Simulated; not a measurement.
# CdMoO4 (I4_1/a): band gap by G0W0 on LDA, part 2 of 3

Wanted: the gap of CdMoO4 (I4_1/a) with a many-body correction, and the time that it takes.

LDA, then G0W0 on it, plane waves, PAW. Known limits of the many-body steps: finite bands, screening cutoff and k mesh; no spin-orbit coupling in G0W0; d shells not analysed.

So far. Step 2 (Bands along the symmetry lines): Over mesh and path the gap is 2.290 eV, from k = (0.000, 0.000, 0.100) to k = (0.250, 0.250, -0.250). The least direct gap found is 2.341 eV, at k = (0.150, 0.150, -0.150). On the 6×6×6 mesh alone the same run gives 2.310 eV, so that mesh misses an edge of LDA: 2.310 − 2.290 = +0.020 eV.

## 3. G0W0 on the 4×4×4 mesh

G0W0 replaces the xc potential by a self-energy built once from the orbitals of the start. Levels are corrected in the window of bands that the input names, at points of the mesh.

This step: G0W0 on LDA, plane waves, PAW.

input.yaml

```yaml
crystal:
  lattice:
    - [-2.578, 2.578, 5.598]
    - [2.578, -2.578, 5.598]
    - [2.578, 2.578, -5.598]
  atoms:
    - { symbol: Cd, position: [0.75, 0.25, 0.5] }
    - { symbol: Cd, position: [0.0, 0.0, 0.0] }
    - { symbol: Mo, position: [0.25, 0.75, 0.5] }
    - { symbol: Mo, position: [0.5, 0.5, 0.0] }
    - { symbol: O, position: [0.0069584136, 0.907320453, 0.5872757431] }
    - { symbol: O, position: [0.657320453, 0.57004471, 0.4003620394] }
    - { symbol: O, position: [0.32004471, 0.4196826705, 0.4127242569] }
    - { symbol: O, position: [0.1696826705, 0.2569584136, 0.5996379606] }
    - { symbol: O, position: [0.7430415864, 0.342679547, 0.9127242569] }
    - { symbol: O, position: [0.092679547, 0.67995529, 0.0996379606] }
    - { symbol: O, position: [0.42995529, 0.8303173295, 0.0872757431] }
    - { symbol: O, position: [0.5803173295, 0.9930415864, 0.9003620394] }
kpoints:
  mp_grid: { grid: [4, 4, 4] }
hamiltonian:
  xc: lda
scf:
  occupations: { method: fixed }
gw:
  n_empty_bands: 816
  ecut_chi: 180.0
  qp_bands: [v4, c4]
  qp_kpoints: band_edges
  screening: { model: contour_deformation }
```

Started as:

```sh
> dft run input.yaml --threads 3 --pin off --max-ram 92160MiB --backend cuda --events-out ev --progress --plain --runs-dir out --devices 1 --max-vram 13GiB
```

Numbers of over 12 decimals in the logs are rounded to 6 here.

Log:

```text
GPUs: using 1 of 1 available (devices: 1).
[...]
GPU FFT provider: cuFFT
GPU libraries: cuBLAS 13.8.2, cuFFT 12.4.0, cuSOLVER 12.3.4
Crystal: 12 atoms, lattice volume = 148.819 Å³
Basis set: ecut = 420 eV, 2899 PW (Γ)
Bands: 70, of which v1, the nominal top of the filled ones, is band 58 counted from 1 (57 counted from 0)
Symmetry: 8 space group operations
[...]
k-points: 14 of 64
[...]
GPU buffer pool allocated for 91125 grid points (all kernels)
[...]
SCF iter   1: F=—  HF=-30364.171983 eV  |F-HF|=—  |Δ(HF+E_count)|=         —  Δρ=1.83e-2  dr2=4.22e-1  ethr=1.77e-3  ⟨swp⟩=4.5  Hψ=3181  notcnv=0  defer=120
[...]
SCF iter   8: F=-30364.062312 eV  HF=-30364.062312 eV  |F-HF|=3.13e-9  |Δ(HF+E_count)|=   4.98e-8  Δρ=2.88e-6  dr2=1.37e-8  ethr=8.62e-11  ⟨swp⟩=8.0  Hψ=2965  notcnv=0
SCF 1 converged in 8 iterations: F = -30364.062312 eV  dr2 = 1.37e-8
[...]
NSCF: frozen V_eff on 14 k-points
the band table was solved once the SCF had ended and its energy, with any forces and stress, was formed, with the checks that follow a solve (3501 applications of the Hamiltonian). They found nothing against the state; the energy, forces and stress were not computed again (output.eigenvalues in the input reference)
[...]
G₀W₀ screening: q 1/14
[... further progress lines ...]
[...]
SCF converged after 8 iterations
Free energy (F): -30364.062312 eV
[...]
Internal energy: -30364.062312 eV  (E = F + TS)
E sigma→0 (E₀):  -30364.062312 eV
Fermi energy:    8.505778 eV
[...]
--- Band table (eV; the first three rows and the last of 14) ---
  k-point 0: bands = [... 54 lower, 7.9366, 8.2675, 8.5058, 8.5058, 10.8534, 12.1239, 12.3906, 12.5476, ... 8 higher]
  k-point 1: bands = [... 54 lower, 7.9423, 8.0444, 8.0550, 8.4473, 11.5704, 12.3085, 12.4132, 12.4962, ... 8 higher]
  k-point 2: bands = [... 54 lower, 7.9381, 7.9381, 7.9802, 7.9802, 12.3394, 12.3394, 12.5192, 12.5192, ... 8 higher]
  k-point 13: bands = [... 54 lower, 8.2746, 8.2746, 8.4010, 8.4010, 11.0668, 11.0668, 12.5044, 12.5044, ... 8 higher]
--- G₀W₀: contour deformation, 7 samples at zero and on the imaginary axis and 2 off it, 64 q-points, 816 empty bands' worth ---
  eigenvalues of the whole cell's RPA ε∞ on this k-mesh (on a slab, of 1 + 4πα/V) = 4.8233, 4.9737, 4.9737; static W/v taken at q = 0 is 0.202813
  gw.qp_kpoints: band_edges: 12 of 14 stored k-points solved, in 1 pass; an edge of the gap read off the rows below is read off those points alone
    valence top: of the k-points left out ik 2 came nearest to being solved in a further pass, in band 57 (counted from 1, as in the quasiparticle table): it holds the edge there only if its correction is more favourable than any solved in that band by at least 0.521 eV; those differ by 0.030 eV
    conduction bottom: of the k-points left out ik 2 came nearest to being solved in a further pass, in band 60 (counted from 1, as in the quasiparticle table): it holds the edge there only if its correction is more favourable than any solved in that band by at least 1.523 eV; those differ by 0.123 eV
    ik  band        ε_KS         Σx   Σc(E_QP)       V_xc       Z   E_QP_lin       E_QP  E_QP is
     0    55      7.9366   -26.0043     4.1330   -21.4026  0.7296     7.4640     7.4679  root
     0    56      8.2675   -26.1547     4.2520   -21.4353  0.7279     7.7964     7.8001  root
     0    57      8.5058   -26.1662     4.2920   -21.4138  0.7276     8.0418     8.0454  root
     0    58      8.5058   -26.1662     4.2920   -21.4138  0.7276     8.0418     8.0454  root
     0    59     10.8534   -14.4905    -4.4981   -20.1118  0.7804    11.9918    11.9766  root
     0    60     12.1239   -16.0940    -4.6268   -21.9478  0.7599    13.3744    13.3509  root
     0    61     12.3906   -14.3760    -4.3927   -19.8130  0.7678    13.4521    13.4348  root
     0    62     12.5476   -16.9678    -4.4824   -22.6786  0.7508    13.8024    13.7761  root
     1    55      7.9423   -25.7954     4.3333   -20.9760  0.7240     7.4517     7.4561  root
     1    56      8.0444   -25.8132     4.3816   -20.9457  0.7243     7.5541     7.5585  root
     1    57      8.0550   -26.3558     4.1863   -21.6876  0.7301     7.5690     7.5731  root
     1    58      8.4473   -26.5599     4.2913   -21.7977  0.7288     7.9726     7.9764  root
     1    59     11.5704   -15.3959    -4.5903   -21.1571  0.7655    12.7616    12.7413  root
     1    60     12.3085   -16.2616    -4.6514   -22.1469  0.7568    13.5675    13.5423  root
     1    61     12.4132   -16.2689    -4.5949   -22.0622  0.7513    13.6383    13.6116  root
     1    62     12.4962   -15.5480    -4.6311   -21.3659  0.7638    13.7056    13.6830  root
     3    55      7.8707   -26.4938     4.2625   -21.7264  0.7299     7.3612     7.3658  root
     3    56      8.2217   -26.0558     4.2727   -21.3100  0.7273     7.7446     7.7486  root
     3    57      8.3200   -26.0788     4.3022   -21.3115  0.7261     7.8511     7.8548  root
     3    58      8.4221   -26.3323     4.2510   -21.6125  0.7293     7.9496     7.9533  root
     3    59     11.2620   -14.9005    -4.5607   -20.6112  0.7727    12.4299    12.4119  root
     3    60     12.1080   -15.2252    -4.5672   -20.9537  0.7682    13.2893    13.2693  root
     3    61     12.3102   -15.7440    -4.5979   -21.5290  0.7611    13.5201    13.4974  root
     3    62     12.5286   -16.8242    -4.6063   -22.6646  0.7470    13.7917    13.7627  root
     4    55      7.7629   -26.0650     4.3584   -21.1975  0.7253     7.2488     7.2538  root
     4    56      8.0013   -25.7396     4.2681   -21.0018  0.7252     7.5275     7.5315  root
     4    57      8.0175   -26.3613     4.2211   -21.6545  0.7305     7.5276     7.5318  root
     4    58      8.2618   -26.3032     4.3251   -21.5028  0.7265     7.7825     7.7865  root
     4    59     12.0634   -16.0570    -4.6338   -21.8901  0.7554    13.2875    13.2627  root
     4    60     12.2141   -15.9648    -4.6182   -21.7758  0.7590    13.4306    13.4068  root
     4    61     12.3817   -16.4944    -4.5893   -22.2913  0.7525    13.6154    13.5892  root
     4    62     12.4794   -16.5386    -4.5724   -22.3448  0.7527    13.7396    13.7132  root
     5    55      7.9408   -26.1774     4.3025   -21.3855  0.7269     7.4470     7.4514  root
     5    56      7.9823   -25.6705     4.3893   -20.7972  0.7227     7.4939     7.4984  root
     5    57      8.1488   -26.3240     4.1967   -21.6550  0.7298     7.6727     7.6765  root
     5    58      8.2261   -26.3792     4.2709   -21.6362  0.7281     7.7502     7.7540  root
     5    59     11.9843   -16.0212    -4.6581   -21.8846  0.7548    13.2146    13.1896  root
     5    60     12.2741   -15.8224    -4.5828   -21.6077  0.7632    13.4988    13.4766  root
     5    61     12.4174   -16.3009    -4.5756   -22.0878  0.7548    13.6546    13.6287  root
     5    62     12.4568   -16.8652    -4.5892   -22.6737  0.7469    13.7044    13.6760  root
[...]
12    59     11.6429   -14.9319    -4.5555   -20.6367  0.7714    12.8108    12.7922  root
    12    60     11.8838   -15.4231    -4.5654   -21.1479  0.7672    13.0635    13.0432  root
    12    61     12.3854   -16.6420    -4.5608   -22.4267  0.7519    13.6353    13.6093  root
    12    62     12.5145   -16.9348    -4.5810   -22.7461  0.7483    13.7727    13.7447  root
    13    55      8.2746   -26.4215     4.1664   -21.7844  0.7304     7.8002     7.8039  root
    13    56      8.2746   -26.4215     4.1664   -21.7844  0.7304     7.8002     7.8039  root
    13    57      8.4010   -25.9290     4.2971   -21.1760  0.7254     7.9414     7.9450  root
    13    58      8.4010   -25.9290     4.2971   -21.1760  0.7254     7.9414     7.9450  root
    13    59     11.0668   -13.9348    -4.6102   -19.6620  0.7858    12.1989    12.1838  root
    13    60     11.0668   -13.9348    -4.6102   -19.6620  0.7858    12.1989    12.1838  root
    13    61     12.5044   -16.9812    -4.5678   -22.7800  0.7493    13.7626    13.7354  root
    13    62     12.5044   -16.9812    -4.5678   -22.7800  0.7493    13.7626    13.7354  root
```

Elapsed: 3.2 min, on 1 × NVIDIA H100 80GB HBM3 (shared by 6 runs) with 3 threads of AMD EPYC 7R13 (Zen 3), shared host; peak memory 3.5 GiB; 5.3 min of CPU time.

This step gave:

```
bands summed                                    : 874
RPA ε∞ on this mesh (eigenvalues)               : 4.823, 4.974, 4.974
plane waves in the screening matrix             : 833
q-points in the mesh                            : 64
G0W0 gap over the corrected points              : 3.882 eV
k of the valence top                            : 0, 0, 0
k of the conduction bottom                      : 0.25, 0.25, -0.25
starting gap on the mesh                        : 2.298 eV
Z at the valence top                            : 0.7276
Z at the conduction bottom                      : 0.7851
least direct G0W0 gap over the corrected points : 3.931 eV
```

Over 12 of 14 irreducible mesh points the G0W0 gap is 3.882 eV, from k = Γ to k = (0.250, 0.250, -0.250). The LDA gap of this run on the mesh is 2.298 eV. The two states that bound the G0W0 gap lie that far apart at the start, so the correction of the gap is 3.882 − 2.298 = +1.584 eV. The start of this run differs from the step before in mesh (6×6×6 and 4×4×4).

Labels follow the order of the start: v1 is the top filled band, c1 the lowest empty one; levels that stay degenerate share a row, the window can cut a multiplet, doubted levels are not marked in this list, bands outside the window were not corrected, and the list may be a part of the corrected levels. Levels before and after the correction, in eV, zero at the valence-band top of each column:

```csv
,conduction bottom,valence top
Kohn-Sham,2.30,0.00
G0W0,3.88,0.00
```

```csv
,level,occupation,energy (eV)
Kohn-Sham,Γ v3,2,-0.238
Kohn-Sham,Γ v2-v1,2,0.000
Kohn-Sham,Γ c1,0,2.348
Kohn-Sham,Γ c2,0,3.618
Kohn-Sham,Γ c3,0,3.885
Kohn-Sham,(0.25 0.25 -0.25) v3,2,-0.111
Kohn-Sham,(0.25 0.25 -0.25) v2-v1,2,-0.062
Kohn-Sham,(0.25 0.25 -0.25) c1,0,2.298
Kohn-Sham,(0.25 0.25 -0.25) c2,0,3.319
Kohn-Sham,(0.25 0.25 -0.25) c3,0,3.788
G0W0,Γ v3,2,-0.245
G0W0,Γ v2-v1,2,0.000
G0W0,Γ c1,0,3.931
G0W0,Γ c2,0,5.306
G0W0,Γ c3,0,5.389
G0W0,(0.25 0.25 -0.25) v3,2,-0.101
G0W0,(0.25 0.25 -0.25) v2-v1,2,-0.068
G0W0,(0.25 0.25 -0.25) c1,0,3.882
G0W0,(0.25 0.25 -0.25) c2,0,4.889
G0W0,(0.25 0.25 -0.25) c3,0,5.455
```

The parts of the quasiparticle energy for the two states that bound the G0W0 gap, in eV on the run's own scale (QP = start + Σx + Σc − Vxc, with Σc at the quasiparticle energy):

```csv
edge,k,band,start,Σx,Σc,Vxc,Z,QP
valence top,Γ,57,8.506,−26.166,4.292,−21.414,0.728,8.045
conduction bottom,"(0.250, 0.250, -0.250)",59,10.803,−14.031,−4.590,−19.745,0.785,11.927
```

(Part 2 of 3 ends here.)

[Paths, hosts, dates, memory and timing lines, banners, echoed tables and standing remarks are left out of the program output.]

[Logs are printed without paths, hosts, clocks, repeated set-up lines and the standing remarks that a program may print on its own settings, such as how far it seeks lower states.]

[Runs of the session that timed out or met a known fault of the program may be left out.]

[Cells called generated may have been cut or substituted from an entry of the Crystallography Open Database or the Materials Project.]

[Hosts, paths, dates, database ids (printed as entryN), source tags and the programs' standing remarks are cut or masked in the printed files.]

[Where an RPA ε∞ is given, it is that of the G0W0 mesh and is not shown converged in it. Names of k-points follow the symmetry that the program found, which can be lower than the space group named. Band edges on a path are those of the sampled points; other points can move an edge, and change direct to indirect where valleys lie close.]

[Hybrid gaps are those of their k-mesh and are not shown converged in it.]
